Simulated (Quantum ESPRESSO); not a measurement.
# TePb (Fm-3m): phonons by level of theory, part 3 of 4

Wanted: the same phonon run on TePb (Fm-3m) at several levels.

Quantum ESPRESSO 7.5; DFT LDA, scalar-relativistic, plane waves, GBRV ultrasoft pseudopotentials.

So far, highest optical zone-centre mode (no LO-TO term) (cm⁻¹): step 6 (zone-centre analysis) 33.3.

**9. Ground state, PBE, GBRV ultrasoft**

Level of this step: DFT PBE, scalar-relativistic, plane waves, GBRV ultrasoft pseudopotentials (Quantum ESPRESSO).

scf.in reads:

```
&control
   calculation = 'scf'
   prefix = 'x'
   outdir = './tmp'
   pseudo_dir = './pseudo'
   tprnfor = .true.
   tstress = .true.
/
&system
   ibrav = 0
   nat = 2
   ntyp = 2
   ecutwfc = 40.0
   ecutrho = 240.0
   occupations = 'fixed'
   nbnd = 12
/
&electrons
   conv_thr = 1.0d-12
   mixing_beta = 0.7
   electron_maxstep = 100
/
ATOMIC_SPECIES
 Te    127.6000  Te.upf
 Pb    207.2000  Pb.upf
CELL_PARAMETERS angstrom
     0.000000000    3.280382648    3.280382648
     3.280382648    0.000000000    3.280382648
     3.280382648    3.280382648    0.000000000
ATOMIC_POSITIONS crystal
 Te     0.500000000   0.500000000   0.500000000
 Pb     0.000000000   0.000000000   0.000000000
K_POINTS automatic
 6 6 6 0 0 0
```

Started as:

```console
$ OMP_NUM_THREADS=1 mpirun -n 4 pw.x -nk 4 -in scf.in > scf.out
```

The log of the run:

```text
[banners, grids, parts of the stress and lines that vanish by symmetry left out]
[banner, memory and clock lines left out]
Program PWSCF v.7.5

[...]
kinetic-energy cutoff     =      40.0000  Ry
     charge density cutoff     =     240.0000  Ry
     scf convergence threshold =      1.0E-12
[...]
Exchange-correlation= SLA  PW   PBE  PBE
                           (   1   4   3   4   0   0   0)
[...]
48 Sym. Ops., with inversion, found
[...]
number of k points=    16
[...]
c_bands:  1 eigenvalues not converged
[...]
End of self-consistent calculation
[...]
highest occupied, lowest unoccupied level (ev):     6.8135    7.6143
!    total energy              =    -190.71652719 Ry
[...]
convergence has been achieved in  16 iterations
[...]
atom    1 type  1   force =    -0.00000000   -0.00000000    0.00000000
     atom    2 type  2   force =     0.00000000    0.00000000   -0.00000000
     Total force =     0.000000     Total SCF correction =     0.000000
[...]
total   stress  (Ry/bohr**3)                   (kbar)     P=        0.33
[...]
XML data file, charge density, pseudopotentials, collected wavefunctions
```

The job ended after 15 s (4 MPI ranks of Intel Xeon at 2.50GHz (Skylake/Cascade Lake), shared host).

Numbers from this step:

```
pressure          : 0.033 GPa
gap on the k-mesh : 0.8008 eV
```

**10. Linear response at Γ, PBE, GBRV ultrasoft**

It starts from a fresh copy of the ground state of step 9.

ph.in reads:

```
phonons
&inputph
   prefix = 'x'
   outdir = './tmp'
   fildyn = 'g.dyn'
   tr2_ph = 1.0d-18
   epsil = .true.
/
0.000000000000 0.000000000000 0.000000000000
```

Started as:

```console
$ OMP_NUM_THREADS=1 mpirun -n 4 ph.x -nk 4 -in ph.in > ph.out
```

The log of the run:

```text
[banners, grids, parts of the stress and lines that vanish by symmetry left out]
[banner, memory and clock lines left out]
Program PHONON v.7.5

[...]
Exchange-correlation= PBE
                           (   1   4   3   4   0   0   0)
[...]
kinetic-energy cut-off    =      40.0000  Ry
     charge density cut-off    =     240.0000  Ry
     convergence threshold     =      1.0E-18
[...]
Exchange-correlation= PBE
                           (   1   4   3   4   0   0   0)
[...]
q = (   0.0000000   0.0000000   0.0000000 )
     49 Sym.Ops. (with q -> -q+G )
     G cutoff =  467.2273  (  29939 G-vectors)     FFT grid: ( 45, 45, 45)
     G cutoff =  311.4849  (  16361 G-vectors)  smooth grid: ( 36, 36, 36)
     number of k points=    16
[...]
Mode symmetry, O_h (m-3m)  point group:
[...]
Dielectric constant
[...]
End of electric fields calculation
          Dielectric constant in cartesian axis
[...]
Ey  (       -0.00000       -5.61183       -0.00000 )
      Ez  (       -0.00000       -0.00000       -5.61183 )
           atom    2  Pb    Mean Z*:        5.61442
      Ex  (        5.61442        0.00000       -0.00000 )
      Ey  (        0.00000        5.61442       -0.00000 )
      Ez  (       -0.00000       -0.00000        5.61442 )
          Effective charges Sum: Mean:        0.00259
[...]
Effective charges (d Force / dE) in cartesian axis with asr applied:
           atom    1  Te    Mean Z*:       -5.61312
[...]
atom    2  Pb    Mean Z*:        5.61312
[...]
q = (    0.000000000   0.000000000   0.000000000 )
[...]
freq (    1) =      -0.017575 [THz] =      -0.586224 [cm-1]
     freq (    2) =      -0.017575 [THz] =      -0.586224 [cm-1]
     freq (    3) =      -0.017575 [THz] =      -0.586224 [cm-1]
     freq (    4) =       0.136965 [THz] =       4.568673 [cm-1]
     freq (    5) =       0.136965 [THz] =       4.568673 [cm-1]
     freq (    6) =       0.136965 [THz] =       4.568673 [cm-1]
[...]
Mode symmetry, O_h (m-3m)  point group:
     freq (   1-   3) =         -0.6  [cm-1]   --> T_1u G_15  G_4- I
     freq (   4-   6) =          4.6  [cm-1]   --> T_1u G_15  G_4- I
```

It took 3 min on 4 MPI ranks.

This step gave:

- miss of the charge sum rule: 0.002590 e
- largest acoustic frequency at the zone centre before the sum rule: -0.59 cm⁻¹
- highest optical zone-centre mode (no LO-TO term): 4.57 cm⁻¹
- lowest optical zone-centre mode: 4.57 cm⁻¹
- mean high-frequency dielectric constant: 27.78
- largest Born charge in size (third of the trace): 5.614 e

Born charge (rows field, columns displacement), before the sum rule (e), principal values of the symmetric part by kind of site:

| atom | atoms with these values | low | middle | high | mean |
| --- | --- | --- | --- | --- | --- |
| Te1 | 1 | -5.61 | -5.61 | -5.61 | -5.61 |
| Pb2 | 1 | 5.61 | 5.61 | 5.61 | 5.61 |

In full for Pb2:

```
5.61 0.00 0.00
0.00 5.61 0.00
0.00 0.00 5.61
```

The acoustic modes at Γ come out as far as 0.6 cm⁻¹ from zero, where they should vanish, a small numerical error; the Born charges miss their sum rule by 0.0026 e, which is good.

**11. Modes with the sum rule, PBE, GBRV ultrasoft**

dynmat.in reads:

```
&input
   fildyn = 'g.dyn'
   asr = 'simple'
   fileig = 'dynmat.eig'
   lperm = .true.
/
```

Started as:

```console
$ dynmat.x -in dynmat.in > dynmat.out
```

The log of the run:

```text
[banners, grids, parts of the stress and lines that vanish by symmetry left out]
[banner, memory and clock lines left out]
Program DYNMAT v.7.5

     Reading Dynamical Matrix from file g.dyn
     ...Force constants read
     ...epsilon and Z* read
     A direction for q was not specified:TO-LO splitting will be absent

     Polarizability (A^3 units)
     multiply by 0.100747 for Clausius-Mossotti correction
       150.441167    0.000000    0.000000
         0.000000  150.441167    0.000000
[...]
IR activities are in (D/A)^2/amu units

# mode   [cm-1]    [THz]      IR
    1     -0.00   -0.0000    0.0000
    2     -0.00   -0.0000    0.0000
    3      0.00    0.0000    0.0000
    4      4.61    0.1383    9.2050
    5      4.61    0.1383    9.2050
    6      4.61    0.1383    9.2050

Electronic dielectric permittivity tensor (relative, adimensional)
[...]
... with zone-center polar mode contributions
[...]
0.000000   27.777686    0.000000
         0.000000    0.000000   27.777686
```

Elapsed: 0.76 s, on 1 thread.

This step gave:

* highest optical zone-centre mode (no LO-TO term): 4.61 cm⁻¹
* lowest optical zone-centre mode: 4.61 cm⁻¹

Unit eigenvectors of the mass-weighted matrix after the sum rule; no LO-TO term. The modes at Γ (shares of kinetic energy by element, %):

| mode | frequency (cm⁻¹) | symmetry | Te % | Pb % |
| --- | --- | --- | --- | --- |
| 1 | 0.0 | acoustic | 38 | 62 |
| 2 | 0.0 | acoustic | 38 | 62 |
| 3 | 0.0 | acoustic | 38 | 62 |
| 4 | 4.6 | T1u | 62 | 38 |
| 5 | 4.6 | T1u | 62 | 38 |
| 6 | 4.6 | T1u | 62 | 38 |

With PBE and GBRV ultrasoft the highest optical mode lies at 5 cm⁻¹, -86.1 % from the first level, in a cell 9.1 % larger.

**12. A frozen mode, PBE, GBRV ultrasoft**

The atoms are moved along one mode, by 0.015 Å at most in any Cartesian component, and the restoring forces give its frequency without the response code: a check of the response kernel of this functional.

frozen.in, as its differences from scf.in of step 9:

```diff
@@ -6,3 +6,2 @@
    tprnfor = .true.
-   tstress = .true.
 /
@@ -18,3 +17,3 @@
 &electrons
-   conv_thr = 1.0d-12
+   conv_thr = 1.0d-11
    mixing_beta = 0.7
@@ -30,4 +29,4 @@
 ATOMIC_POSITIONS crystal
- Te     0.500000000   0.500000000   0.500000000
- Pb     0.000000000   0.000000000   0.000000000
+ Te     0.502603778   0.496669901   0.501968860
+ Pb    -0.001603550   0.002050772  -0.001212651
 K_POINTS automatic
```

Started as:

```console
$ OMP_NUM_THREADS=1 mpirun -n 4 pw.x -nk 4 -in frozen.in > frozen.out
```

The log of the run:

```text
[banner, memory and clock lines left out]
Program PWSCF v.7.5

     G-vector sticks info

     bravais-lattice index     =            0
     lattice parameter (alat)  =       8.7667  a.u.
     unit-cell volume          =     476.4311 (a.u.)^3
     number of atoms/cell      =            2
     number of atomic types    =            2
     number of electrons       =        20.00
     number of Kohn-Sham states=           12
     kinetic-energy cutoff     =      40.0000  Ry
     charge density cutoff     =     240.0000  Ry
     scf convergence threshold =      1.0E-11
     mixing beta               =       0.7000
     number of iterations used =            8  plain     mixing
     Exchange-correlation= SLA  PW   PBE  PBE
                           (   1   4   3   4   0   0   0)

     celldm(1)=   8.766745  celldm(2)=   0.000000  celldm(3)=   0.000000
     celldm(4)=   0.000000  celldm(5)=   0.000000  celldm(6)=   0.000000

     crystal axes: (cart. coord. in units of alat)
               a(1) = (   0.000000   0.707107   0.707107 )
               a(2) = (   0.707107   0.000000   0.707107 )
               a(3) = (   0.707107   0.707107   0.000000 )

     reciprocal axes: (cart. coord. in units 2 pi/alat)
               b(1) = ( -0.707107  0.707107  0.707107 )
               b(2) = (  0.707107 -0.707107  0.707107 )
               b(3) = (  0.707107  0.707107 -0.707107 )

     PseudoPot. # 1 for Te read from file:
     ./pseudo/Te.upf
     Pseudo is Ultrasoft + core correction, Zval =  6.0
     Using radial grid of  891 points,  5 beta functions with:
                l(1) =   0
                l(2) =   0
                l(3) =   1
                l(4) =   1
                l(5) =   2
     Q(r) pseudized with  6 coefficients,  rinner =    1.800   1.800   1.800
                                                       1.800   1.800

     PseudoPot. # 2 for Pb read from file:
     ./pseudo/Pb.upf
     Pseudo is Ultrasoft + core correction, Zval = 14.0
     Using radial grid of  899 points,  6 beta functions with:
                l(1) =   0
                l(2) =   0
                l(3) =   1
                l(4) =   1
                l(5) =   2
                l(6) =   2
     Q(r) pseudized with  6 coefficients,  rinner =    1.000   1.000   1.000
                                                       1.000   1.000

     atomic species   valence    mass     pseudopotential
     Te                6.00   127.60000     Te( 1.00)
     Pb               14.00   207.20000     Pb( 1.00)

     No symmetry found

   Cartesian axes

     site n.     atom                  positions (alat units)
         1        Te     tau(   1) = (   0.7061442   0.7103401   0.7065932  )
         2        Pb     tau(   2) = (   0.0005926  -0.0019914   0.0003162  )

     number of k points=   112

     Number of k-points >= 100: set verbosity='high' to print them.

     Dense  grid:    29939 G-vectors     FFT dimensions: (  45,  45,  45)

     Smooth grid:    16361 G-vectors     FFT dimensions: (  36,  36,  36)

     Check: negative core charge=   -0.000002

     Initial potential from superposition of free atoms

     starting charge      19.9974, renormalised to      20.0000

     negative rho (up, down):  1.629E-02 0.000E+00
     Starting wfcs are   13 randomized atomic wfcs

     per-process dynamical memory:    33.6 Mb

     Self-consistent Calculation

     iteration #  1     ecut=    40.00 Ry     beta= 0.70
     Davidson diagonalization with overlap
     ethr =  1.00E-02,  avg # of iterations =  2.2

     Threshold (ethr) on eigenvalues was too large:
     Diagonalizing with lowered threshold

     Davidson diagonalization with overlap
     ethr =  2.08E-04,  avg # of iterations =  2.7

     negative rho (up, down):  1.546E-02 0.000E+00

     total energy              =    -190.70106161 Ry
     estimated scf accuracy    <       0.04030098 Ry

     iteration #  2     ecut=    40.00 Ry     beta= 0.70
     Davidson diagonalization with overlap
     ethr =  2.02E-04,  avg # of iterations =  2.6

     negative rho (up, down):  1.582E-02 0.000E+00

     total energy              =    -190.71217762 Ry
     estimated scf accuracy    <       0.01970667 Ry

     iteration #  3     ecut=    40.00 Ry     beta= 0.70
     Davidson diagonalization with overlap
     ethr =  9.85E-05,  avg # of iterations =  2.1

     negative rho (up, down):  1.579E-02 0.000E+00

     total energy              =    -190.71640012 Ry
     estimated scf accuracy    <       0.00017073 Ry

     iteration #  4     ecut=    40.00 Ry     beta= 0.70
     Davidson diagonalization with overlap
     ethr =  8.54E-07,  avg # of iterations =  6.7

     negative rho (up, down):  1.582E-02 0.000E+00

     total energy              =    -190.71650230 Ry
     estimated scf accuracy    <       0.00007644 Ry

     iteration #  5     ecut=    40.00 Ry     beta= 0.70
     Davidson diagonalization with overlap
     ethr =  3.82E-07,  avg # of iterations =  2.8

     negative rho (up, down):  1.589E-02 0.000E+00

     total energy              =    -190.71651338 Ry
     estimated scf accuracy    <       0.00000692 Ry

     iteration #  6     ecut=    40.00 Ry     beta= 0.70
     Davidson diagonalization with overlap
     ethr =  3.46E-08,  avg # of iterations =  8.3

     negative rho (up, down):  1.592E-02 0.000E+00

     total energy              =    -190.71652578 Ry
     estimated scf accuracy    <       0.00000258 Ry

     iteration #  7     ecut=    40.00 Ry     beta= 0.70
     Davidson diagonalization with overlap
     ethr =  1.29E-08,  avg # of iterations =  3.2

     negative rho (up, down):  1.592E-02 0.000E+00

     total energy              =    -190.71652677 Ry
     estimated scf accuracy    <       0.00000021 Ry

     iteration #  8     ecut=    40.00 Ry     beta= 0.70
     Davidson diagonalization with overlap
     ethr =  1.05E-09,  avg # of iterations =  6.5

     negative rho (up, down):  1.592E-02 0.000E+00

     total energy              =    -190.71652690 Ry
     estimated scf accuracy    <       0.00000006 Ry

     iteration #  9     ecut=    40.00 Ry     beta= 0.70
     Davidson diagonalization with overlap
     ethr =  3.16E-10,  avg # of iterations =  2.8

     negative rho (up, down):  1.592E-02 0.000E+00

     total energy              =    -190.71652692 Ry
     estimated scf accuracy    <          3.4E-09 Ry

     iteration # 10     ecut=    40.00 Ry     beta= 0.70
     Davidson diagonalization with overlap
     ethr =  1.72E-11,  avg # of iterations =  8.4

     negative rho (up, down):  1.592E-02 0.000E+00

     total energy              =    -190.71652692 Ry
     estimated scf accuracy    <          8.4E-11 Ry

     iteration # 11     ecut=    40.00 Ry     beta= 0.70
     Davidson diagonalization with overlap
     ethr =  4.19E-13,  avg # of iterations = 11.0

     negative rho (up, down):  1.592E-02 0.000E+00

     End of self-consistent calculation

     Number of k-points >= 100: set verbosity='high' to print the bands.

     highest occupied, lowest unoccupied level (ev):     6.8130    7.6155

!    total energy              =    -190.71652692 Ry
     estimated scf accuracy    <          7.6E-13 Ry

     The total energy is the sum of the following terms:
     one-electron contribution =     -48.27039063 Ry
     hartree contribution      =      35.90862782 Ry
     xc contribution           =     -77.79525917 Ry
     ewald contribution        =    -100.55950494 Ry

     convergence has been achieved in  11 iterations

     negative rho (up, down):  1.592E-02 0.000E+00

     Forces acting on atoms (cartesian axes, Ry/au):

     atom    1 type  1   force =     0.00000347   -0.00001567    0.00000234
     atom    2 type  2   force =    -0.00000347    0.00001567   -0.00000234

     Total force =     0.000023     Total SCF correction =     0.000003
     SCF correction compared to forces is large: reduce conv_thr to get better values

     XML data file, charge density, pseudopotentials, collected wavefunctions
```

The job ended after 41 s (4 MPI ranks; 2.6 min of CPU time).

This step gave:

```
gap on the k-mesh              : 0.8025 eV
frequency from the forces      : 7.5 cm⁻¹
frequency from linear response : 4.6 cm⁻¹
```

The forces give 7.5 cm⁻¹ against 4.6 cm⁻¹ from linear response after the sum rule.

**13. The LO-TO splitting (0 0 1)**

dynmat.in reads:

```
&input
   fildyn = 'g.dyn'
   asr = 'simple'
   fileig = 'dynmat.eig'
   q(1) = 0.0
   q(2) = 0.0
   q(3) = 1.0
/
```

Started as:

```console
$ dynmat.x -in dynmat.in > dynmat.out
```

The log of the run:

```text
[banner, memory and clock lines left out]
Program DYNMAT v.7.5

     Reading Dynamical Matrix from file g.dyn
     ...Force constants read
     ...epsilon and Z* read

     Polarizability (A^3 units)
     multiply by 0.100747 for Clausius-Mossotti correction
       150.441167    0.000000    0.000000
         0.000000  150.441167    0.000000
         0.000000    0.000000  150.441167

     IR activities are in (D/A)^2/amu units

# mode   [cm-1]    [THz]      IR
    1     -0.00   -0.0000    0.0000
    2      0.00    0.0000    0.0000
    3      0.00    0.0000    0.0000
    4      4.61    0.1383    9.2050
    5      4.61    0.1383    9.2050
    6    100.16    3.0028    9.2050
```

Run time: 0.76 s. Hardware: 1 thread.

Read from the output:

| Property | Result |
| --- | --- |
| highest mode moved by the LO-TO term | 100.2 cm⁻¹ |

Zone-centre frequencies as printed; negative means imaginary. Modes:

| mode | frequency (cm⁻¹) |
| --- | --- |
| 1 | 0 |
| 2 | 0 |
| 3 | 0 |
| 4 | 4.61 |
| 5 | 4.61 |
| 6 | 100.2 |

The field moves one mode, from 5 to 100 cm⁻¹; the others stay.

(Part 3 of 4 ends here.)

[Host names and launcher messages were left out of these logs when they were recorded.]

[Logs are printed without paths, hosts, clocks, repeated set-up lines and the standing remarks that a program may print on its own settings, such as how far it seeks lower states.]

[Hosts, paths, dates, database ids (printed as entryN), source tags and the programs' standing remarks are cut or masked in the printed files.]
